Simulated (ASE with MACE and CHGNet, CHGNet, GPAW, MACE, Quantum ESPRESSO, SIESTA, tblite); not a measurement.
# Machine-learned potentials on LaC2 with scattered vacancies (105 atoms): settings against a plane-wave reference

Aim: run LaC2 with scattered vacancies (105 atoms) in machine-learned potentials and see how near its forces come to a plane-wave reference.

Main program and level: ASE with MACE and CHGNet; the method is named at each step.

## (1) Starting point

The cell holds 105 atoms: 35 La and 70 C. Its edges and angles: a = 11.802 Å, b = 11.802 Å, c = 13.144 Å, α = 90.0°, β = 90.0°, γ = 90.0°. It derives from LaC2 (I4/mmm (measured, COD)), repeated 3×3×2. I4/mmm (COD entry) LaC2 (cell 3.934, 3.934, 6.572, 90, 90, 90), 3 x 3 x 2 conventional cells, 1 La, 2 C removed at random; not relaxed, displaced by a Gaussian of 0.02 Å. Then every atom was moved at random, 0.02 Å r.m.s. a Cartesian component.

The yardstick, on the same geometry:

```
method                 : Kohn-Sham DFT, PBE, SSSP efficiency 1.3.0 pseudopotentials, plane waves (Quantum ESPRESSO 7.5); sssp-pbe-1.3.0-efficiency, cutoffs 60/480 Ry, Γ point
r.m.s. force component : 1.267 eV/Å
longest force          : 7.428 eV/Å
pressure               : 1.658 GPa
time                   : 16 min on 4 MPI ranks of Arm Neoverse V2, shared host
CPU time               : 64 min
```

## (2) MACE MP-0b3 medium potential

Method: machine-learned interatomic potential MACE MP-0b3 medium, trained on PBE(+U) plane-wave data.

Contents of run.py:

```python
import numpy as np
from ase.io import read
import mlip  # loads the published weights by name

atoms = read("structure.xyz")
atoms.calc = mlip.calc("mace-mp-0b3-medium")
energy = atoms.get_potential_energy()
forces = atoms.get_forces()
print(f"energy {energy:.6f} eV")
print("forces (eV/A)")
for i, (a, f) in enumerate(zip(atoms, forces)):
    print(f"{i:4d} {a.symbol:2s} {f[0]:10.5f} {f[1]:10.5f} {f[2]:10.5f}")
stress = -atoms.get_stress(voigt=False) * 160.21766
print("stress (GPa, compression positive)")
for row in stress:
    print(" ".join(f"{x:10.4f}" for x in row))
```

Contents of structure.xyz:

```xyz
105
Lattice="11.80200 0.00000 0.00000 0.00000 11.80200 0.00000 0.00000 0.00000 13.14400" Properties=species:S:1:pos:R:3 pbc="T T T"
La 0.01912 0.01511 13.12507
La 2.01472 1.99654 3.28363
C 11.78630 11.79704 2.66389
C 11.79209 11.79067 3.94819
C 1.96893 1.99808 5.91651
C 1.96846 2.01732 0.65365
La 0.00047 11.78442 6.57910
La 1.93458 1.98805 9.84906
C 0.00295 11.78512 9.22446
C 0.01794 0.03694 10.52335
C 1.97117 1.98297 12.55567
C 1.95477 1.97990 7.23827
La 11.79456 3.90139 0.01538
La 1.93199 5.92720 3.30742
C 11.79940 3.93691 2.64076
C 0.02054 3.93845 3.88944
C 1.92420 5.90560 5.92545
C 1.95040 5.87669 0.63144
La 0.01039 3.95060 6.54545
La 1.94403 5.85615 9.83408
C 11.76471 3.91685 9.22209
C 0.02219 3.93703 10.49207
C 1.95075 5.93853 12.46945
C 1.90945 5.89498 7.19976
La 11.76766 7.83417 0.04692
La 1.96208 9.84782 3.31203
C 0.00602 7.82355 2.60212
C 0.02667 7.86367 3.89982
C 1.98852 9.86635 5.86420
C 1.94863 9.85479 0.69072
La 11.79338 7.81505 6.57174
La 1.94957 9.84098 9.88573
C 11.79740 7.86851 9.25850
C 11.77238 7.90238 10.53439
C 1.89351 9.82127 12.53583
C 1.98309 9.87851 7.25154
La 5.92213 1.98038 3.27207
C 3.91201 11.77438 2.64260
C 3.93915 11.77403 3.94806
C 5.91068 1.99855 5.89863
C 5.94018 2.02735 0.62079
La 3.95379 0.00071 6.56004
La 5.88448 1.99725 9.84144
C 3.94989 11.77792 9.20356
C 5.91245 1.92479 12.53215
C 5.94290 1.97825 7.17938
La 3.97255 3.96842 13.12652
La 5.93050 5.90702 3.24972
C 3.87637 3.91343 2.64221
C 3.89678 3.90729 3.96620
C 5.93558 5.88342 5.99274
C 5.85804 5.87067 0.63932
La 3.99297 3.91012 6.60381
La 5.84400 5.89073 9.84486
C 3.93904 3.89796 9.24023
C 3.94919 3.93184 10.47380
[... 45 atom lines left out ...]
C 7.85494 7.83771 9.21736
C 7.83629 7.83488 10.48142
C 9.83732 9.84487 12.51401
C 9.82162 9.78527 7.18661
```

On the command line:

```sh
$ OMP_NUM_THREADS=1 python run.py > output.txt
```

Log:

```text
energy -824.299979 eV
forces (eV/A)
   0 La    0.26162   -0.10747    0.15158
   1 La   -0.10893   -0.29849   -0.00629
   2 C     0.08027    0.06078   -0.87278
   3 C     0.02977    0.02453    0.73433
   4 C     0.01464   -0.11303    1.41496
   5 C    -0.08595    0.02307    2.92804
   6 La    0.22426   -0.06925    0.06080
   7 La    0.65194   -0.76981   -0.06289
   8 C    -0.04849    0.02500    0.08338
   9 C    -0.02462   -0.11855   -0.19203
  10 C    -0.01759   -0.06504   -3.16474
  11 C     0.04716    0.03109   -1.41238
  12 La   -0.06415    0.38797   -0.15551
  13 La    0.34581   -0.05302   -0.17575
  14 C    -0.05973   -0.04851   -3.11055
  15 C     0.02048   -0.01877    3.16337
  16 C     0.17314   -0.00137   -1.31565
  17 C     0.06836    0.13308   -0.64130
  18 La   -0.14767   -0.26178    0.12560
  19 La   -0.00868    0.22442    0.13034
  20 C     0.03133    0.05520   -1.75915
  21 C    -0.02461    0.02461    1.75587
  22 C     0.09658   -0.16693    0.74346
  23 C     0.23107   -0.03251    1.41555
[...]
97 C     0.07183    0.12921   -2.27311
  98 C     0.02531   -0.00776    2.27119
  99 La    0.28545   -0.34786   -0.27674
 100 La    0.22835    0.11777   -0.03586
 101 C    -0.02828    0.01202   -2.20936
 102 C    -0.11469   -0.09258    2.25068
 103 C    -0.05242   -0.01560   -2.25754
 104 C     0.03629    0.08316    2.39589
stress (GPa, compression positive)
    0.1729     0.0234     0.0015
    0.0234     0.1736     0.0959
    0.0015     0.0959     3.8097
```

Banners, paths, timers and routine set-up lines are dropped from the logs unmarked, and long logs keep their key lines alone; longer cuts are marked.

Numbers from this run, and their distance from the reference:

* r.m.s. force component: 1.304 eV/Å
* r.m.s. difference of force components: 234.4 meV/Å
* longest difference of force vectors: 887.2 meV/Å
* force difference over r.m.s. force: 18.5 %
* slope of forces against the reference's: 1.012
* correlation of force components: 0.9838
* pressure: 1.385 GPa
* pressure difference: -0.2726 GPa

Length of the force difference by element (eV/Å):

```
element  atoms  mean  most
      C     70  0.43  0.89
     La     35  0.23  0.50
```

A closer look about C72, which bears the longest force: 11 atoms, nearest first, numbered in the order of the input, with positions taken from that point.

```
atom      x      y      z  distance (Å)  bonds     Fx     Fy  Fz (eV/Å)
 C72   0.00   0.00   0.00          0.00      6   0.23  -0.09      -7.60
 C73  -0.05   0.02   1.20          1.20      6  -0.16   0.04       7.56
La70  -0.04   0.01  -2.73          2.73     10  -0.26  -0.04       0.21
La95   1.96  -1.96   0.59          2.84     10  -0.10  -0.36      -0.10
La71   2.00   1.94   0.57          2.84     10  -0.21   0.27       0.15
La37  -1.98   1.98   0.57          2.85     10  -0.29   0.08      -0.05
La59  -1.98  -1.98   0.59          2.86     10  -0.15  -0.17      -0.20
 C99   1.93  -1.95  -2.07          3.44      6   0.03  -0.01       2.27
 C75   1.92   1.99  -2.07          3.45      6   0.01  -0.03       2.09
 C63  -2.00  -1.93  -2.07          3.47      5   0.07  -0.12      -0.19
 C41  -1.96   2.03  -2.08          3.50      5   0.07   0.20       3.48
```

Atoms are counted from 1 here, from 0 in the log.

Forces lie 18 % from the reference's.

## (3) MACE MP-0b2 small potential

Method: machine-learned interatomic potential MACE MP-0b2 small, trained on PBE(+U) plane-wave data.

Changes to run.py since step 2:

```diff
@@ -5,3 +5,3 @@
 atoms = read("structure.xyz")
-atoms.calc = mlip.calc("mace-mp-0b3-medium")
+atoms.calc = mlip.calc("mace-mp-0b2-small")
 energy = atoms.get_potential_energy()
```

structure.xyz is that of step 2.

Log:

```text
energy -825.499086 eV
forces (eV/A)
   0 La    0.23653   -0.08675    0.24675
   1 La   -0.10225   -0.24945   -0.02232
   2 C     0.02287    0.06757   -0.88773
   3 C     0.02182    0.05014    0.71152
   4 C    -0.02386   -0.07164    1.40617
   5 C    -0.10946    0.10443    2.56870
   6 La    0.19599   -0.04602    0.04747
   7 La    0.70199   -0.84173    0.00913
   8 C    -0.15376    0.01395    0.03385
   9 C    -0.22898   -0.08488   -0.20041
  10 C     0.01262    0.00883   -2.85570
  11 C     0.00666    0.11312   -1.51141
  12 La   -0.05464    0.43251   -0.17214
  13 La    0.41554   -0.08184   -0.28245
  14 C    -0.05337   -0.01192   -3.22045
  15 C     0.00118   -0.00305    3.28779
  16 C     0.19306    0.00702   -1.38142
  17 C    -0.01859    0.10769   -0.69634
  18 La   -0.16633   -0.25491    0.08562
  19 La   -0.00271    0.20225    0.13751
  20 C     0.05378    0.04783   -1.74931
  21 C    -0.01566    0.01045    1.79726
  22 C    -0.02235   -0.18223    0.76895
  23 C     0.22350   -0.03927    1.57566
[...]
97 C     0.06638    0.10051   -2.37840
  98 C    -0.01164    0.00682    2.32871
  99 La    0.30908   -0.37904   -0.43489
 100 La    0.22665    0.12971   -0.00865
 101 C    -0.06010    0.03671   -2.29400
 102 C    -0.18372   -0.07969    2.34655
 103 C    -0.05274   -0.03791   -2.36167
 104 C     0.03512    0.08006    2.57700
stress (GPa, compression positive)
    0.5611     0.0075    -0.0160
    0.0075     0.5684     0.0799
   -0.0160     0.0799     3.9890
```

Compared with the plane-wave run:

* r.m.s. force component: 1.342 eV/Å
* r.m.s. difference of force components: 236.5 meV/Å
* longest difference of force vectors: 1069 meV/Å
* force difference over r.m.s. force: 18.67 %
* slope of forces against the reference's: 1.043
* correlation of force components: 0.9852
* pressure: 1.706 GPa
* pressure difference: 0.0482 GPa

Against the first run (18 %), the force difference from the reference is 19 %.

## (4) CHGNet r2SCAN potential

Method: machine-learned interatomic potential CHGNet r2SCAN, trained on r2SCAN plane-wave data.

Changes to run.py since step 3:

```diff
@@ -5,3 +5,3 @@
 atoms = read("structure.xyz")
-atoms.calc = mlip.calc("mace-mp-0b2-small")
+atoms.calc = mlip.calc("chgnet-r2scan")
 energy = atoms.get_potential_energy()
```

structure.xyz is that of step 3.

Log:

```text
CHGNet vr2scan initialized with 412,525 parameters
CHGNet will run on cpu
energy -1766.907715 eV
forces (eV/A)
   0 La    0.17631   -0.04111    0.05128
   1 La    0.14136   -0.13097   -0.06315
   2 C    -0.05115    0.03567   -0.13263
   3 C    -0.03327    0.03058    0.11953
   4 C    -0.04730   -0.06709    1.86310
   5 C    -0.05512    0.02187    1.84110
   6 La    0.20938   -0.03674    0.04802
   7 La    0.49948   -0.58488   -0.18426
   8 C    -0.07901    0.02037    0.76004
   9 C    -0.07640   -0.08754   -0.81764
  10 C     0.05490   -0.10137   -1.91948
  11 C    -0.04814    0.13508   -1.89938
  12 La    0.06590    0.05919   -0.00985
  13 La    0.22663    0.03364   -0.12807
  14 C    -0.06964    0.00070   -2.39940
  15 C     0.00159   -0.00698    2.43217
  16 C     0.10418   -0.00413   -0.77757
  17 C    -0.00803    0.09412   -1.24821
  18 La   -0.03214   -0.08648   -0.01483
  19 La   -0.00481    0.05442    0.09191
  20 C     0.01795   -0.00407   -1.03626
  21 C     0.04366    0.02920    1.05820
  22 C     0.03222   -0.12274    1.19885
  23 C     0.13419   -0.00523    0.90986
[...]
97 C     0.00714    0.06435   -1.71905
  98 C    -0.01857    0.01425    1.62971
  99 La    0.10520   -0.11171   -0.15801
 100 La    0.06602    0.09673    0.01388
 101 C    -0.01565    0.03052   -1.55813
 102 C    -0.06895   -0.03582    1.55047
 103 C    -0.03726    0.00937   -1.65964
 104 C     0.01198    0.05181    1.78990
stress (GPa, compression positive)
   -0.1745    -0.0022    -0.0053
   -0.0022    -0.1884     0.0907
   -0.0053     0.0907     0.9963
```

Numbers from this run, and their distance from the reference:

```
r.m.s. force component                  : 1.102 eV/Å
r.m.s. difference of force components   : 249.8 meV/Å
longest difference of force vectors     : 1007 meV/Å
force difference over r.m.s. force      : 19.72 %
slope of forces against the reference's : 0.8588
correlation of force components         : 0.9874
pressure                                : 0.2111 GPa
pressure difference                     : -1.447 GPa
```

Against the first run (18 %), the force difference from the reference is 20 %; this potential was trained at another functional than the reference's.

## (5) Side by side

Differences are against the plane-wave reference, forces as r.m.s. over components; share is that over the reference's r.m.s. force, slope the least-squares factor from reference forces to these. Total energies of different programs have different zeros and aren't compared.

```
                         run  Δ force, r.m.s. (meV/Å)  share (%)  slope  Δ pressure (GPa)  cores  CPU time  memory (GiB)
                   reference                        -          -      -                 -      4    64 min            13
MACE MP-0b3 medium potential                      234       18.5  1.012            -0.273      1         -             -
 MACE MP-0b2 small potential                      237       18.7  1.043            0.0482      1         -             -
     CHGNet r2SCAN potential                      250       19.7  0.859             -1.45      1         -             -
```

CPU time is summed over cores on a shared host, where runs went side by side, so it is rough. Memory under MPI is the largest rank's times the ranks.

## (6) What came out

```yaml
nearest_in_forces: MACE MP-0b3 medium potential, 18 %
```

**Reading.** Machine-learned potentials differ by 18 % (MACE MP-0b3 medium potential) to 20 % (CHGNet r2SCAN potential); they were trained on other programs' data, some at another functional. The reference's pressure holds the uncorrected Pulay stress of its 60 Ry basis, so small pressure differences, and their order, may be the reference's own error. The electron count is odd in QE PBE, sssp-1.3.0-efficiency, 60/480 Ry, and they have no spin polarisation, so the unpaired electron is spread evenly over both spins. Machine-learned potentials mimic data converged in k, so the reference's own k-point error enters their differences. The reference's pressure of 1.7 GPa belongs to a cell and atoms that aren't relaxed at this level. The runs have no spin polarisation, so any moments at edges, vacancies or dangling bonds can't form. The electronic-structure runs sample only Γ, in a cell whose shortest periodic width is 12 Å, which is coarse for a cell with partly filled levels. Spin–orbit coupling is left out, which matters for the levels of the heavy elements.

[Also dropped from logs without a mark: logging warnings of Python, and SIESTA's first energy breakdown and zero terms.]

[Logs are printed without paths, hosts, clocks, repeated set-up lines and the standing remarks that a program may print on its own settings, such as how far it seeks lower states.]

[Hosts, paths, dates, database ids (printed as entryN), source tags and the programs' standing remarks are cut or masked in the printed files.]
